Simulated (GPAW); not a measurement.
**GaAs (P6_3mc): G0W0 on several meshes in GPAW**

Wanted: mesh dependence and cost of G0W0 for GaAs (P6_3mc).

Method: LDA and many-body steps on it, plane waves, in GPAW 26.7.0.

## 1. The structure

Symmetry: P6_3mc, No. 186, hexagonal system. Conventional cell: a = 3.994 Å, b = 3.994 Å, c = 6.586 Å, α = 90.00°, β = 90.00°, γ = 120.00°. Nearest to Ga lie 4 As at 2.45 to 2.46 Å. Nearest to As lie 4 Ga at 2.45 to 2.46 Å. Farther neighbours are not listed.

Structure file:

```cif
data_structure
_symmetry_space_group_name_H-M 'P6_3mc'
_symmetry_Int_Tables_number 186
_cell_length_a 3.9936
_cell_length_b 3.9936
_cell_length_c 6.5861
_cell_angle_alpha 90.000
_cell_angle_beta 90.000
_cell_angle_gamma 120.000
_cell_volume 90.97
loop_
_atom_site_label
_atom_site_type_symbol
_atom_site_symmetry_multiplicity
_atom_site_Wyckoff_symbol
_atom_site_fract_x
_atom_site_fract_y
_atom_site_fract_z
_atom_site_occupancy
Ga1 Ga 2 b 0.33333 0.66667 0.00000 1
As1 As 2 b 0.33333 0.66667 0.37402 1
```

The cell and positions are those that the Materials Project relaxed with its own functionals (PBE, PBE+U or r2SCAN), kept fixed. This is not the form that GaAs usually takes at ambient conditions.

## 2. Empty states on the mesh, 3×3×2 mesh, 594 bands

This step: GPAW 26.7.0; DFT, LDA, plane waves, PAW.

The sums over transitions need many empty states on a uniform mesh; this step solves for them.

Contents of run.py:

```python
import json
import numpy as np
from gpaw.mpi import world
from gpaw import GPAW

calc = GPAW('gs.gpw').fixed_density(kpts={'size': (3, 3, 2), 'gamma': True},
    parallel={'domain': 1, 'band': 1},
    txt='nscf.txt')
calc.diagonalize_full_hamiltonian(nbands=594)
calc.write('full.gpw', mode='all')
res = {}
kpts = calc.get_ibz_k_points()
res['kpts'] = kpts
res['eigenvalues'] = [calc.get_eigenvalues(kpt=k) for k in range(len(kpts))]
res['n_electrons'] = calc.get_number_of_electrons()

if world.rank == 0:
    with open('result.json', 'w') as f:
        json.dump(res, f, default=lambda x: x.tolist())
```

The run is started by

```
$ mpirun -n 4 gpaw python run.py
```

Numbers of over 12 decimals in the logs are rounded to 6 here.

The program printed:

```text
Diagonalizing LCAO Hamiltonian
Converting LCAO to pw mode
convergence criteria:
- Maximum integral of absolute [eigenst]ate change: 4e-08 eV^2 / valence electron
maximum number of iterations: 100

SCF iterations
|iter     |     time |      energy | eigst |  dens |
|iter:   1|  |             | +0.29 |       |
|iter:   2|  |             | -1.47 |       |
|iter:   3|  |             | -3.07 |       |
|iter:   4|  |             | -4.18 |       |
|iter:   5|  |             | -5.43 |       |
|iter:   6|  |             | -6.39 |       |
|iter:   7|  |             | -7.50c|       |
SCF steps: 7
  __  _  _
 | _ |_)|_||  |
 |__||  | ||/\| - 26.7.0

Input parameters:
  mode=PW(ecut=450.000000),
  convergence={'density': 1e-06, 'bands': -3},
  gpts=array([20, 20, 35]),
  kpts=MonkhorstPack(size=(3, 3, 2), gamma=True),
  maxiter=100,
  nbands=16,
  occupations=Occupations(name='fermi-dirac', width=0.001, fixmagmom=False),
  parallel={'domain': 1, 'band': 1},
  xc=XC(name='LDA')
Matrix size: 1967x1967
# Writing to full.gpw (mode='all')
  [... matrices ...]

timing:  # [seconds]
  Total: 18.689  # ━━━━━━━━━━━━━━━━━━━━━━━━━━━━━━━━━━━━━━━━━━━━━━━━━━━━━━━━━━
```

Wall time 24 s (4 MPI ranks of Intel Xeon Platinum 8259CL at 2.50GHz (Skylake/Cascade Lake), shared host); peak memory 1.7 GiB.

Numbers from this step:

| Item | Value |
| --- | --- |
| gap | 0.3115 eV |
| k of the valence top | 0, 0, 0 |
| k of the conduction bottom | 0, 0, 0 |
| least direct gap | 0.3115 eV |
| k points computed | 6 |
| lowest point of the top converged band, above the valence top | 189.1405 eV |

On this mesh the gap is 0.312 eV.

## 3. 3×3×2

G0W0 replaces the xc potential by the self-energy, built once from these orbitals. Only a window of levels is corrected, while the sums run over the empty bands that the input names.

This step: G0W0 on LDA, plane waves, PAW.

Contents of run.py:

```python
import json
import numpy as np
from gpaw.mpi import world
from gpaw.response.g0w0 import G0W0

gw = G0W0('full.gpw',
    filename='gw',
    kpts=[0],
    bands=(6, 10),
    ecut=60,
    nbands=96,
    integrate_gamma='WS',
    ppa=True)
gw.calculate()
res = {mode: {k: v for k, v in r.items() if k != 'sigma_eskwn'}
       for mode, r in gw.all_results.items()}

if world.rank == 0:
    with open('result.json', 'w') as f:
        json.dump(res, f, default=lambda x: x.tolist())
```

The run is started by

```
$ mpirun -n 4 gpaw python run.py
```

The program printed:

```text
Using integrator: PointIntegrator
FrequencyGridDescriptor(from 0.000+0.000j to 0.000+27.211j eV, 2 points)
Nonperiodic BCs:  [False False False]
Using integrator: PointIntegrator
FrequencyGridDescriptor(from 0.000+0.000j to 0.000+27.211j eV, 2 points)
Nonperiodic BCs:  [False False False]
  ___  _ _ _
 |   || | | |
 | | || | | |
 |__ ||_____|
 |___|

BZ k-points: Symmetries present (total): 6

  [... matrices ...]
18 k-points: 3 x 3 x 2 Monkhorst-Pack grid + [0.000000,0.000000,1/4]
6 k-points in the irreducible part of the Brillouin zone
       k-points in crystal coordinates                weights
   0:     0.00000000    0.00000000    0.00000000          1/18
   1:     0.00000000    0.00000000    0.50000000          1/18
   2:     0.33333333    0.00000000    0.00000000          6/18
   3:     0.33333333    0.00000000    0.50000000          6/18
   4:     0.33333333    0.33333333    0.00000000          2/18
   5:     0.33333333    0.33333333    0.50000000          2/18

Distributing spins, k-points and bands (1 x 1 x 4) over 4 processes
Number of blocks: 1

Quasi particle states:
k-points (IBZ indices): [0]
Band range: (6, 10)
  [... matrices ...]
Computational parameters:
Plane wave cut-off: 60 eV
Number of bands: 96
Coulomb cutoff: None
Broadening: 0.1 eV

fxc modes: GW
Kernel: RPA
Using Godby-Needs plasmon-pole approximation:
  Fitting energy: i*E0, E0 = 1.000 Hartree
Summing all q:

Calculating screened Coulomb potential
No Coulomb truncation
FrequencyGridDescriptor(from 0.000+0.000j to 0.000+27.211j eV, 2 points)
Removing empty qpoint cache files...

Calculating chi0 body with:
    Ground state adapter containing:
    Number of spins: 1
    Number of kpoints: 18
    Number of irreducible kpoints: 6
    Number of completely occupied states: 8
    Number of partially occupied states: 8
    Occupied states memory: 1.708984375 M / cpu

    Linear response parametrization:
    q_c: [0.0, 0.0, 0.0]
    Number of frequency points: 2
    Planewave cutoff: 60.0
    Number of bands: 96
    Number of planewaves: 99
    Broadening (eta): 1e-06
    comm.size: 4
    kncomm.size: 4
    blockcomm.size: 1

    Memory estimate of potentially large arrays:
        chi0_wGG: 0.299103 M / cpu
Integrating chi0 body.

Symmetries of q_c:
    Direct symmetries (Uq -> q): 6
    Indirect symmetries (TUq -> q): 6
In total 12 allowed symmetries.

  [... matrices ...]
6 groups of equivalent kpoints. 66.666667% reduction.

Integral kind: response function
Integrating chi0 head and wings.

Symmetries of q_c:
    Direct symmetries (Uq -> q): 6
    Indirect symmetries (TUq -> q): 6
In total 12 allowed symmetries.

  [... matrices ...]
6 groups of equivalent kpoints. 66.666667% reduction.

Integral kind: response function wings

Calculating chi0 body with:
    Ground state adapter containing:
    Number of spins: 1
    Number of kpoints: 18
    Number of irreducible kpoints: 6
    Number of completely occupied states: 8
    Number of partially occupied states: 8
    Occupied states memory: 1.708984375 M / cpu

[... the further q-points ...]

Results:
f:      Occupation numbers
eps:     KS-eigenvalues [eV]
vxc:     KS vxc [eV]
exx:     Exact exchange [eV]
sigma:   Self-energies [eV]
dsigma:  Self-energy derivatives
Z:       Renormalization factors
qp:      QP-energies [eV]

k-point 0 (0): (0.000, 0.000, 0.000)                GW
band       f     eps     vxc     exx   sigma  dsigma       Z      qp
                                                                   GW
   6   1.000   4.644 -15.253 -16.772   1.710  -0.268   0.789   4.795
   7   1.000   4.644 -15.253 -16.772   1.710  -0.268   0.789   4.795
   8   0.000   4.956 -16.677 -11.890  -3.123  -0.257   0.795   6.279
   9   0.000   5.239 -13.847  -9.165  -3.495  -0.256   0.796   6.184
```

Elapsed: 15 s, on 4 MPI ranks; peak memory 1.1 GiB.

This step gave:

| Property | Result |
| --- | --- |
| G0W0 gap on the points computed | 1.389 eV |
| least direct G0W0 gap on the computed points | 1.389 eV |
| Z at the valence top | 0.7887 |
| Z at the conduction bottom | 0.7960 |
| starting gap on the mesh | 0.3115 eV |
| k of the valence top | 0, 0, 0 |
| k of the conduction bottom | 0, 0, 0 |

The gap on the mesh goes from 0.31 eV to 1.39 eV, a correction of +1.08 eV.

## 4. Empty states on the mesh, 6×6×4 mesh, 106 bands

This step: DFT, LDA, plane waves, PAW.

Contents of run.py:

```python
import json
import numpy as np
from gpaw.mpi import world
from gpaw import GPAW

calc = GPAW('gs.gpw').fixed_density(kpts={'size': (6, 6, 4), 'gamma': True},
    nbands=123,
    convergence={'bands': 106},
    txt='nscf.txt')
calc.write('full.gpw', mode='all')
res = {}
kpts = calc.get_ibz_k_points()
res['kpts'] = kpts
res['eigenvalues'] = [calc.get_eigenvalues(kpt=k) for k in range(len(kpts))]
res['n_electrons'] = calc.get_number_of_electrons()

if world.rank == 0:
    with open('result.json', 'w') as f:
        json.dump(res, f, default=lambda x: x.tolist())
```

The run is started by

```
$ mpirun -n 4 gpaw python run.py
```

The program printed:

```text
Diagonalizing LCAO Hamiltonian
Converting LCAO to pw mode
convergence criteria:
- Maximum integral of absolute [eigenst]ate change: 4e-08 eV^2 / valence electron
maximum number of iterations: 100

SCF iterations
|iter     |     time |      energy | eigst |  dens |
|iter:   1|  |             | +4.23 |       |
|iter:   2|  |             | +3.02 |       |
|iter:   3|  |             | +1.92 |       |
[...]
|iter:  12|  |             | -6.56 |       |
|iter:  13|  |             | -7.03 |       |
|iter:  14|  |             | -7.51c|       |
SCF steps: 14
  __  _  _
 | _ |_)|_||  |
 |__||  | ||/\| - 26.7.0

Input parameters:
  mode=PW(ecut=450.000000),
  convergence={'bands': 106},
  gpts=array([20, 20, 35]),
  kpts=MonkhorstPack(size=(6, 6, 4), gamma=True),
  maxiter=100,
  nbands=123,
  occupations=Occupations(name='fermi-dirac', width=0.001, fixmagmom=False),
  parallel={},
  xc=XC(name='LDA')
# Writing to full.gpw (mode='all')
  [... matrices ...]

timing:  # [seconds]
  Total: 0.124  # ━━━━━━━━━━━━━━━━━━━━━━━━━━━━━━━━━━━━━━━━━━━━━━━━━━━━━━━━━━━
```

Elapsed: 45 s, on 4 MPI ranks; peak memory 0.83 GiB; 3 min of CPU time.

Numbers from this step:

```
gap                                                           : 0.3115 eV
k of the valence top                                          : 0, 0, 0
k of the conduction bottom                                    : 0, 0, 0
least direct gap                                              : 0.3115 eV
k points computed                                             : 24
lowest point of the top converged band, above the valence top : 49.65 eV
```

On this mesh the gap is 0.312 eV.

## 5. 6×6×4

This step: G0W0 on LDA, plane waves, PAW.

Contents of run.py:

```python
import json
import numpy as np
from gpaw.mpi import world
from gpaw.response.g0w0 import G0W0

gw = G0W0('full.gpw',
    filename='gw',
    kpts=[0],
    bands=(6, 10),
    ecut=60,
    nbands=96,
    integrate_gamma='WS',
    ppa=True)
gw.calculate()
res = {mode: {k: v for k, v in r.items() if k != 'sigma_eskwn'}
       for mode, r in gw.all_results.items()}

if world.rank == 0:
    with open('result.json', 'w') as f:
        json.dump(res, f, default=lambda x: x.tolist())
```

The run is started by

```
$ mpirun -n 4 gpaw python run.py
```

The program printed:

```text
Using integrator: PointIntegrator
FrequencyGridDescriptor(from 0.000+0.000j to 0.000+27.211j eV, 2 points)
Nonperiodic BCs:  [False False False]
Using integrator: PointIntegrator
FrequencyGridDescriptor(from 0.000+0.000j to 0.000+27.211j eV, 2 points)
Nonperiodic BCs:  [False False False]
  ___  _ _ _
 |   || | | |
 | | || | | |
 |__ ||_____|
 |___|

BZ k-points: Symmetries present (total): 6

  [... matrices ...]
144 k-points: 6 x 6 x 4 Monkhorst-Pack grid + [1/12,1/12,1/8]
24 k-points in the irreducible part of the Brillouin zone
       k-points in crystal coordinates                weights
   0:     0.00000000    0.00000000    0.00000000          1/144
   1:     0.00000000    0.00000000    0.25000000          2/144
   2:     0.00000000    0.00000000    0.50000000          1/144
[...]
9:     0.33333333   -0.16666667    0.50000000          6/144
          ...
  23:     0.50000000    0.50000000    0.50000000          3/144

Distributing spins, k-points and bands (1 x 1 x 4) over 4 processes
Number of blocks: 1

Quasi particle states:
k-points (IBZ indices): [0]
Band range: (6, 10)
  [... matrices ...]
Computational parameters:
Plane wave cut-off: 60 eV
Number of bands: 96
Coulomb cutoff: None
Broadening: 0.1 eV

fxc modes: GW
Kernel: RPA
Using Godby-Needs plasmon-pole approximation:
  Fitting energy: i*E0, E0 = 1.000 Hartree
Summing all q:

Calculating screened Coulomb potential
No Coulomb truncation
FrequencyGridDescriptor(from 0.000+0.000j to 0.000+27.211j eV, 2 points)
Removing empty qpoint cache files...

Calculating chi0 body with:
    Ground state adapter containing:
    Number of spins: 1
    Number of kpoints: 144
    Number of irreducible kpoints: 24
    Number of completely occupied states: 8
    Number of partially occupied states: 8
    Occupied states memory: 1.708984375 M / cpu

    Linear response parametrization:
    q_c: [1.3877787807814457e-17, 1.3877787807814457e-17, 0.0]
    Number of frequency points: 2
    Planewave cutoff: 60.0
    Number of bands: 96
    Number of planewaves: 99
    Broadening (eta): 1e-06
    comm.size: 4
    kncomm.size: 4
    blockcomm.size: 1

    Memory estimate of potentially large arrays:
        chi0_wGG: 0.299103 M / cpu
Integrating chi0 body.

Symmetries of q_c:
    Direct symmetries (Uq -> q): 6
    Indirect symmetries (TUq -> q): 6
In total 12 allowed symmetries.

  [... matrices ...]
24 groups of equivalent kpoints. 83.333333% reduction.

Integral kind: response function
Integrating chi0 head and wings.

Symmetries of q_c:
    Direct symmetries (Uq -> q): 6
    Indirect symmetries (TUq -> q): 6
In total 12 allowed symmetries.

  [... matrices ...]
24 groups of equivalent kpoints. 83.333333% reduction.

Integral kind: response function wings

Calculating chi0 body with:
    Ground state adapter containing:
    Number of spins: 1
    Number of kpoints: 144
    Number of irreducible kpoints: 24
    Number of completely occupied states: 8
    Number of partially occupied states: 8
[... the further q-points ...]

Results:
f:      Occupation numbers
eps:     KS-eigenvalues [eV]
vxc:     KS vxc [eV]
exx:     Exact exchange [eV]
sigma:   Self-energies [eV]
dsigma:  Self-energy derivatives
Z:       Renormalization factors
qp:      QP-energies [eV]

k-point 0 (0): (0.000, 0.000, 0.000)                GW
band       f     eps     vxc     exx   sigma  dsigma       Z      qp
                                                                   GW
   6   1.000   4.644 -15.253 -16.259   1.252  -0.276   0.784   4.837
   7   1.000   4.644 -15.253 -16.259   1.252  -0.276   0.784   4.837
   8   0.000   4.956 -16.677 -12.539  -2.501  -0.261   0.793   6.255
   9   0.000   5.239 -13.847  -9.762  -2.969  -0.260   0.793   6.124
```

The job ended after 2.7 min (4 MPI ranks; peak memory 1.4 GiB; 11 min of CPU time).

Numbers from this step:

| Property | Result |
| --- | --- |
| G0W0 gap on the points computed | 1.287 eV |
| least direct G0W0 gap on the computed points | 1.287 eV |
| Z at the valence top | 0.7838 |
| Z at the conduction bottom | 0.7934 |
| starting gap on the mesh | 0.3115 eV |
| k of the valence top | 0, 0, 0 |
| k of the conduction bottom | 0, 0, 0 |

Against G0W0 in GPAW (3×3×2 mesh, 96 bands, screening to 60 eV, Godby-Needs plasmon pole), the gap moves by −0.102 eV.

## 6. Side by side

Times are wall times on 4 MPI ranks of Intel Xeon Platinum 8259CL at 2.50GHz (Skylake/Cascade Lake), shared host, good to a factor of about two.

| run | mesh | bands | screening cutoff (eV) | DFT gap (eV) | gap on the mesh (eV) | direct (eV) | time |
| --- | --- | --- | --- | --- | --- | --- | --- |
| 3×3×2 | 3×3×2 | 96 | 60 | 0.312 | 1.389 | 1.389 | 15 s |
| 6×6×4 | 6×6×4 | 96 | 60 | 0.312 | 1.287 | 1.287 | 2.7 min |

## 7. Outcome

| Item | Value |
| --- | --- |
| 3×3×2 | 1.389 eV |
| 6×6×4 | 1.287 eV |
| known limits | not at the basis limit; no spin-orbit coupling; coarse k mesh |

In words: 6×6×4: −0.102 eV against 3×3×2. Bands and cutoff are finite, so the gap is not at the basis limit. The miss can reach some tenths of an eV and take either sign; the mesh is an error of its own. These stock PAW sets were not made for GW; the filled d or f shell of As and Ga lies in the frozen core, which bears on start and correction. In the G0W0 runs levels were corrected at 1 k point alone, so a gap called «on the mesh» is the least over those, and an edge elsewhere would be missed. The 3×3×2 mesh is coarse for this cell, which bears on the long-range parts of exchange and screening. The many-body steps are scalar-relativistic: spin-orbit coupling is not in them.

[Paths, hosts, dates, memory and timing lines, banners, echoed tables and standing remarks are left out of the program output.]

[Logs are printed without paths, hosts, clocks, repeated set-up lines and the standing remarks that a program may print on its own settings, such as how far it seeks lower states.]

[Runs of the session that timed out or met a known fault of the program may be left out.]

[Hosts, paths, dates, database ids (printed as entryN), source tags and the programs' standing remarks are cut or masked in the printed files.]
